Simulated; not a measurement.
**A test for a periodic distortion in a T-NbTe2 monolayer in a cell of 2 units**

Does a charge-density wave form in a T-NbTe2 monolayer in a cell of 2 units, and how would photoemission show it? Spin–orbit coupling is left out of the bands unless a step names it.

Main program and level: unnamed code; DFT, PBE, plane-wave PAW, default files, scalar-relativistic, in the first sound run; inputs show where later runs differ.

### 1. Starting point

The cell holds 3 atoms: 2 Te and 1 Nb. Its edges and angles: a = 3.720 Å, b = 3.720 Å, c = 18.637 Å, α = 90.0°, β = 90.0°, γ = 120.0°. It derives from NbTe2. How the cell was made: sheets cut from a layered crystal; 1 sheet. Regions: L1, 1 atom (1 Te); L2, 1 atom (1 Nb); L3, 1 atom (1 Te). Vacuum lies along c.

### 2. The plain sheet

The plain sheet, as typed and not relaxed, is the reference.

The input, input.yaml:

```yaml
crystal:
  lattice:
    - [3.720464079, 0.0, 0.0]
    - [-1.86023204, 3.222016407, 0.0]
    - [0.0, 0.0, 18.6365772019]
  atoms:
    - { symbol: Te, position: [0.333333333, 0.666666667, 0.597565587] }
    - { symbol: Nb, position: [0.0, 0.0, 0.5] }
    - { symbol: Te, position: [0.666666667, 0.333333333, 0.402434413] }
kpoints:
  mp_grid: { grid: [18, 18, 1] }
  band_path:
    path:
      - [0.3333333333333, 0.3333333333333, 0.0]
      - [0.0, 0.0, 0.0]
      - [0.5, 0.0, 0.0]
      - [0.3333333333333, 0.3333333333333, 0.0]
    npoints: 20
scf:
  occupations: { method: fermi_dirac, width: 0.02 }
  n_extra_bands: 8
hamiltonian:
  xc: pbe
  pseudopotentials: { kind: paw }
output:
  forces: true
  write_potential: true
  volumetric_format: []
  dos:
    projected: true
    de: 0.05
    e_range: [-30, 12]
    method: { smearing: { sigma: 0.08, scheme: gaussian } }
  fatbands: true
```

Launch:

```sh
dft run input.yaml --threads 4 --pin off --max-ram 12288MiB --backend cpu --events-out ev --progress --plain --runs-dir out
```

Numbers of over 12 decimals in the logs are rounded to 6 here.

Output:

```text
scf.n_extra_bands = 8 over 23 filled bands (N_el = 45.0): the run solves 31 bands
Engine: dft, aarch64-unknown-linux-gnu
Pseudopotentials: kind: paw
Pseudopotential: Te, paw, valence charge 16, recommended cutoff 420 eV (normal), Te.paw
Pseudopotential: Nb, paw, valence charge 13, recommended cutoff 420 eV (normal), Nb.paw
Functional definition: PBE
  parameter kappa = 0.804
  parameter beta = 0.066725
  exchange = pbe_x(kappa = kappa, mu = beta*pi^2/3)
  correlation = pbe_c(beta = beta)
Crystal: 3 atoms, lattice volume = 223.404 Å³
Basis set: ecut = 420 eV, 4395 PW (Γ), exchange–correlation on 50×50×250 points (8 copies of the dense FFT grid, shifted against one another)
Bands: 31, of which v1, the nominal top of the filled ones, is band 23 counted from 1 (22 counted from 0)
Symmetry: 12 space group operations
Space group: P-3m1 (ITA 164), of the structure as read, at distance tolerance 6.1e-5 Å
k-points: 37 of 324
Non-local potential: Te, projectors of the file, l = 0: 2, l = 1: 2, l = 2: 2, l = 3: 2
Non-local potential: Nb, projectors of the file, l = 0: 3, l = 1: 2, l = 2: 2, l = 3: 1
PAW form: soft (Blöchl's): semilocal exchange-correlation on the pseudo side does not see the compensation charge
PAW one-centre angular grid: Te, 590 points (default); XC on 64 Gauss nodes
PAW one-centre angular grid: Nb, 590 points (default); XC on 64 Gauss nodes
Initial density: superposition of atomic densities (neutral atoms: chi_scale 0, normalization atom), corrected by the library's trained network
Initial wavefunctions: pseudopotential atomic-orbital guess
Functional: x = pbe(κ = 0.804, μ = 0.219515), c = pbe(β = 0.066725)
SCF iter   1: F=—  HF=-18513.433050 eV  |F-HF|=—  |Δ(HF+E_count)|=         —  Δρ=1.92e-3  dr2=9.84e-3  ethr=1.77e-3  ⟨swp⟩=9.4  Hψ=5956  notcnv=0  defer=1
preconditioner: auto → LDOS  [metal: Δε(μ)=0.016 eV  Ē_g=8.318 eV  σ=0.020 eV  W_gap=0.20  n_scr=42 (ndim 8)  ℏωp=10.2 eV  f_vac=0.605  D(μ)=5.16/eV (n_scr^D=30)  β→1.0]
SCF iter   2: F=—  HF=-18513.433674 eV  |F-HF|=—  |Δ(HF+E_count)|=   6.24e-4  Δρ=1.12e-3  dr2=7.32e-3  ethr=2.19e-5  ⟨swp⟩=3.9  Hψ=3064  notcnv=0  defer=124
SCF iter   3: F=—  HF=-18513.432776 eV  |F-HF|=—  |Δ(HF+E_count)|=   8.98e-4  Δρ=4.78e-4  dr2=1.20e-3  ethr=1.63e-5  ⟨swp⟩=3.1  Hψ=2012  notcnv=0  defer=124
SCF iter   4: F=—  HF=-18513.432743 eV  |F-HF|=—  |Δ(HF+E_count)|=   3.33e-5  Δρ=2.73e-4  dr2=2.74e-4  ethr=2.68e-6  ⟨swp⟩=2.6  Hψ=1868  notcnv=0  defer=124
SCF iter   5: F=—  HF=-18513.432689 eV  |F-HF|=—  |Δ(HF+E_count)|=   5.39e-5  Δρ=7.09e-5  dr2=1.80e-5  ethr=6.09e-7  ⟨swp⟩=2.0  Hψ=1855  notcnv=0  defer=124
SCF iter   6: F=—  HF=-18513.432657 eV  |F-HF|=—  |Δ(HF+E_count)|=   3.25e-5  Δρ=1.94e-5  dr2=2.57e-6  ethr=3.99e-8  ⟨swp⟩=2.4  Hψ=1530  notcnv=0  defer=124
SCF iter   7: F=-18513.432657 eV  HF=-18513.432657 eV  |F-HF|=7.33e-8  |Δ(HF+E_count)|=   6.35e-7  Δρ=4.77e-6  dr2=9.99e-8  ethr=2.22e-10  ⟨swp⟩=17.8  Hψ=9212  notcnv=0
SCF 1 converged in 7 iterations: F = -18513.432657 eV  dr2 = 9.99e-8
  greatest PAW one-centre occupation: 0.998 electrons in one spin orbital (limit 2), on the Nb atom at site 1 (counted from 0), in its partial waves of l = 0
NSCF: frozen V_eff on 61 k-points
WARN: The output density's exchange-correlation potential varies sharply where the density is thin. Do not read a vacuum level from v_tot or v_xc, or from such a field of the output density. On a cell that repeats whose density bears no net charge and no dipole along the vacuum's axis use v_es (v_loc + v_h of the components); under efield.dipole_correction with no amplitude use v_es + v_field, which holds any externa [...]
SCF converged after 7 iterations
Free energy (F): -18513.432657 eV
Harris-Foulkes:  -18513.432657 eV  (|F-HF|=7.33e-8)
Internal energy: -18513.425726 eV  (E = F + TS)
E sigma→0 (E₀):  -18513.429192 eV
Entropy (-TS):   -0.006932 eV (-2.311 meV/atom)
Fermi energy:    1.227825 eV
--- Per-component energies (eV) ---
  E_band       = -1053.941393
  E_kinetic    = 753.137419
  E_local      = -26358.996886  (includes V_loc(G=0)·N_el)
  E_nonlocal   = -500.213210
  E_hartree    = 13170.063964
  E_xc         = -423.095586
  E_vxc        = -419.870744  (∫ρ·V_xc dr)
  E_paw        = -12398.617248  (= ΣΔE_a)
  E_vpaw       = -868.087901  (= ΣTr[D̂ρ^β])
  E_aug_tail   = -0.000349  (compensation charges beyond the density's cutoff)
  E_ewald      = 7244.296171
  E_smearing   = -0.006932  (= −TS)
  E_closure    = 0.000000  (closes the sum)
  Σ components = -18513.432657   (vs F -18513.432657, Δ=0.00e0)
--- Forces (eV/Å), atoms counted from 1 ---
  atom   1  Te     0.00000000    -0.00000000     0.13335995
  atom   2  Nb     0.00000000    -0.00000000     0.00000000
  atom   3  Te    -0.00000000     0.00000000    -0.13335995
  max |Σ_I F_I| component: 1.16e-18 eV/Å
--- Band table (eV; the first three rows and the last of 37) ---
  k-point 0: bands = [... 19 lower, -0.6455, 1.1884, 1.2933, 1.2933, 2.1954, 2.1954, 4.9371, 4.9371, ... 4 higher]
  k-point 1: bands = [... 19 lower, -0.4151, 1.0315, 1.1620, 1.2158, 2.1941, 2.3080, 4.6686, 4.8842, ... 4 higher]
  k-point 2: bands = [... 19 lower, -0.1952, 0.4610, 0.9025, 1.1763, 2.2209, 2.5088, 4.1696, 4.7648, ... 4 higher]
  k-point 36: bands = [... 19 lower, -1.5920, -1.2807, -1.2807, 2.3334, 2.3334, 2.3895, 4.2559, 4.2559, ... 4 higher]
```

Wall time 8 s (4 threads of Arm Neoverse V1, shared host); peak memory 0.62 GiB.

This step gave:

| Quantity | Value |
| --- | --- |
| free energy | -18513.4327 eV |
| energy at zero smearing | -18513.4292 eV |
| smearing term TS | 0.006932 eV |
| Fermi energy | 1.228 eV |
| symmetry operations | 12 |
| zero of energy | Fermi level |
| share of occupied states in no projected shell | 0.01 of the occupied states in the window |
| DOS at the Fermi level | 3.665 states/eV/cell |
| work function, upper face | 4.620 eV |
| work function, lower face | 4.620 eV |

Electronic bands along the path, in eV, zero at the Fermi level; # counts the bands kept:

```
  point     #3     #4     #5     #6     #7    #8    #9   #10
      K  -4.01  -2.82  -2.51  -2.51   1.11  1.11  1.16  3.03
halfway  -3.17  -2.09  -2.01  -1.18   0.16  0.88  1.59  2.42
      Γ  -2.10  -1.87  -0.04   0.07   0.07  0.97  0.97  3.71
halfway  -2.84  -2.04  -1.36  -0.77  -0.41  1.20  1.48  2.56
      M  -3.09  -2.38  -1.94  -0.86  -0.66  1.40  1.91  3.49
halfway  -2.97  -2.73  -2.39  -2.02   0.23  1.43  1.68  2.63
      K  -4.01  -2.82  -2.51  -2.51   1.11  1.11  1.16  3.03
```

The electronic bands as a text plot (rows in eV, shown from -5.2 to 2.2 only):

```
    2.0 |        *                                  ***
    1.7 |   *********                           ****   ******
    1.4 | **         **** *          ***************************
    1.1 |***           *********************                   **
    0.8 |   ***********                                       **
    0.5 |       ***                                         **
    0.2 |          *****       ***                        **
   -0.1 |               *****************               **
   -0.4 |                  ***     * **  ****         **
   -0.7 |               *****       *  ***************
   -1.1 |           ****  *          ***             **
   -1.4 |         **     *****      *** ****           *
   -1.7 |        *     **     ** ***   *    ***         *
   -2.0 |     ***   ***  ********************  **************
   -2.3 |  ***    **    *     ** **          **********   *  ***
   -2.6 |*****  ***    *     *     **    *             **********
   -2.9 |********    **   ***        **   *            **********
   -3.2 |    *   ****   **             **  * **********      *
   -3.5 |  **      *****                 ****                 *
   -3.8 | *   ****** **                   *******              **
   -4.1 |*****  **     **              ***   **  ****************
   -4.5 |  *****         ****       ***        **             **
   -4.8 |                    *******             *         ***
   -5.1 |                                         *********
         K                      Γ                    M          K
```

The DOS has structure finer than the step of the table below, so its rows give means over 1 eV, whole bins alone (the curve runs from -13.9 to 5.08 eV). Peaks (eV: height): total -4.0: 6.29, -2.0: 4.96, 1.4: 5.22, 3.6: 4.61; Te 5p -4.0: 4.87, -3.0: 2.45, -1.9: 3.51, 3.5: 1.92; Nb 4d 0.0: 2.82, 1.4: 3.92, 1.8: 3.72, 3.5: 1.77; Te 5s -10.5: 4.00; Nb 5s -11.8: 0.233, -4.4: 0.232, 1.8: 0.179, 3.6: 0.410.

* holds the states left over by the projection beside any projected weight of its own. DOS against E, zero at the Fermi level; means over each step; values in states/eV/cell:

| E (eV) | total | Te 5p | Nb 4d | Te 5s | Nb 5s | Nb 5p* | Te 4d |
| --- | --- | --- | --- | --- | --- | --- | --- |
| -13 | 7.5e-5 | 0 | 0 | 4.6e-5 | 2.9e-5 | 0 | 0 |
| -12 | 0.547 | 0.0142 | 0.00315 | 0.366 | 0.162 | 0.00198 | 2.3e-5 |
| -11 | 3.09 | 0.0725 | 0.275 | 2.59 | 0.134 | 0.0186 | 1.7e-4 |
| -10 | 0.358 | 0.00412 | 0.0241 | 0.325 | 0.00196 | 0.00283 | 1.6e-5 |
| -9 | 0 | 0 | 0 | 0 | 0 | 0 | 0 |
| -8 | 0 | 0 | 0 | 0 | 0 | 0 | 0 |
| -7 | 0 | 0 | 0 | 0 | 0 | 0 | 0 |
| -6 | 1.3e-5 | 8.5e-6 | 0 | 0 | 1.8e-6 | 0 | 4.5e-9 |
| -5 | 0.841 | 0.526 | 0.187 | 0.0237 | 0.0958 | 0.00754 | 3.2e-4 |
| -4 | 2.79 | 1.96 | 0.569 | 0.0867 | 0.131 | 0.0447 | 8.3e-4 |
| -3 | 3.09 | 1.93 | 0.981 | 0.0935 | 0.0416 | 0.0448 | 0.00113 |
| -2 | 3.52 | 2.26 | 1.09 | 0.0823 | 0.0226 | 0.0597 | 0.00144 |
| -1 | 1.73 | 1.09 | 0.560 | 0.0261 | 0.00835 | 0.0360 | 5.9e-4 |
| 0 | 1.74 | 0.524 | 1.17 | 0.00896 | 0.00561 | 0.0348 | 8.7e-4 |
| 1 | 2.86 | 0.972 | 1.81 | 0.0146 | 0.0241 | 0.0482 | 5.8e-4 |
| 2 | 1.97 | 0.415 | 1.42 | 0.0189 | 0.0546 | 0.0647 | 5.3e-4 |
| 3 | 2.38 | 1.000 | 1.06 | 0.0860 | 0.0372 | 0.197 | 0.00131 |
| 4 | 1.48 | 0.426 | 0.438 | 0.0569 | 0.0934 | 0.468 | 4.4e-4 |

This run's widths, added to any smearing of the DOS itself: Gaussian 0.15 eV, Lorentzian 0.05 eV plus 0.08 an eV of depth. The intensity by binding energy, zero at the Fermi level; values in % of the maximum within 13 eV:

```csv
binding energy (eV),21.2 eV,40.8 eV,150 eV,1486.7 eV,5414.7 eV
-1.0,1.23,1.28,1.25,1.33,1.11
-0.5,2.23,2.35,2.11,2.19,1.69
0.0,50.1,57.0,42.4,37.5,18.0
0.5,39.0,42.0,32.9,33.2,21.0
1.0,38.3,38.2,32.1,37.7,29.7
1.5,57.1,54.4,48.3,60.9,52.5
2.0,98.6,97.7,83.3,98.9,79.5
2.5,86.8,88.1,75.6,85.5,66.9
3.0,79.7,79.6,69.9,81.0,65.8
3.5,52.4,51.3,45.9,55.2,46.6
4.0,70.8,67.0,61.7,78.3,69.6
4.5,36.7,35.4,34.2,41.4,37.1
5.0,19.3,18.8,18.1,21.7,19.3
5.5,6.24,6.17,6.48,7.41,6.83
6.0,2.70,2.77,3.54,3.68,3.67
6.5,1.67,1.82,2.90,2.75,2.98
7.0,1.21,1.42,2.88,2.50,2.93
7.5,0.964,1.27,3.23,2.62,3.27
8.0,0.848,1.27,4.02,3.09,4.06
8.5,0.834,1.47,5.51,4.07,5.55
9.0,0.956,1.97,8.46,6.09,8.51
9.5,1.37,3.24,15.2,10.8,15.3
10.0,2.73,7.05,34.9,24.5,35.0
10.5,6.43,16.9,84.2,58.8,84.2
11.0,6.74,18.8,94.4,66.1,94.7
11.5,-,11.0,59.9,42.1,61.0
12.0,-,5.62,32.1,22.7,33.0
12.5,-,2.88,16.2,11.4,16.6
13.0,-,1.61,8.50,6.03,8.70
13.5,-,1.04,5.22,3.72,5.33
```

From the Fermi level. Planar mean, electrostatic potential against z:

z (Å), planar mean, electrostatic potential (eV) and a bar from the least value:
```
        0        4.6 ##############################
        1        4.6 ##############################
        2        4.6 ##############################
        3        4.6 ##############################
        4        4.6 ##############################
        5        4.6 ##############################
        6        3.7 ############################
        7       -2.4 #################
        8       -3.4 ###############
        9      -11.4 
       10       -5.9 ##########
       11        0.0 #####################
       12       -0.7 ####################
       13        4.3 #############################
       14        4.6 ##############################
       15        4.6 ##############################
       16        4.6 ##############################
       17        4.6 ##############################
       18        4.6 ##############################
```

The spectra weight each projected shell by its atomic cross section (Dirac–Hartree–Slater) and angular factor, for linear light with the analyser at 30° from the polarisation. Broadening, on top of any smearing of the DOS itself: a Gaussian of 0.15 eV and a Lorentzian of 0.05 eV plus 0.08 times the binding energy (full widths), Fermi edge at 300 K. Each atom is damped by exp[−depth/(λ cos θ)], θ = 75° from the normal, λ from the universal curve. Curves are cut 10 eV under the photon energy, above any shell that the free atom's threshold puts out of reach, or at the lower edge of the window: 11.2 eV at 21.2 eV, 13.9 eV at 40.8 eV, 13.9 eV at 150 eV, 13.9 eV at 1486.7 eV and 13.9 eV at 5414.7 eV. Dipole terms alone, which is rough above 3 keV; no background, satellites or final-state effects.

Share of each shell in the spectrum's area (%), by photon energy:

```csv
shell,21.2 eV,40.8 eV,150 eV,1486.7 eV,5414.7 eV
Te 5s,0.3,6.8,42.6,30.2,46.0
Te 5p,52.2,38.9,27.6,47.4,48.1
Nb 5s,0.0,0.2,1.3,1.1,1.7
Nb 4d,47.4,53.9,28.4,21.0,4.1
```

Cross sections used, in Mb an electron:

```csv
shell,21.2 eV,40.8 eV,150 eV,1486.7 eV,5414.7 eV
Te 5s,0.034,0.053,0.027,8.4e-4,7.4e-5
Te 5p,1.4,0.15,0.013,6.2e-4,3.9e-5
Nb 5s,0.024,0.027,0.0080,2.0e-4,1.6e-5
Nb 4d,5.1,1.1,0.044,6.5e-4,8.3e-6
```

At the Fermi level the DOS is 3.66 states/eV a cell, and on the broadened curves Nb 4d holds 71 % of the total there.

[end of part 1 of 4]

[Logs are printed without paths, hosts, clocks, repeated set-up lines and the standing remarks that a program may print on its own settings, such as how far it seeks lower states.]

[Hosts, paths, dates, database ids (printed as entryN), source tags and the programs' standing remarks are cut or masked in the printed files.]

[Maps of the electrostatic potential energy from the program leave out the sawtooth potential of an applied field or a dipole correction, so their vacuum need not be flat; work functions include it.]
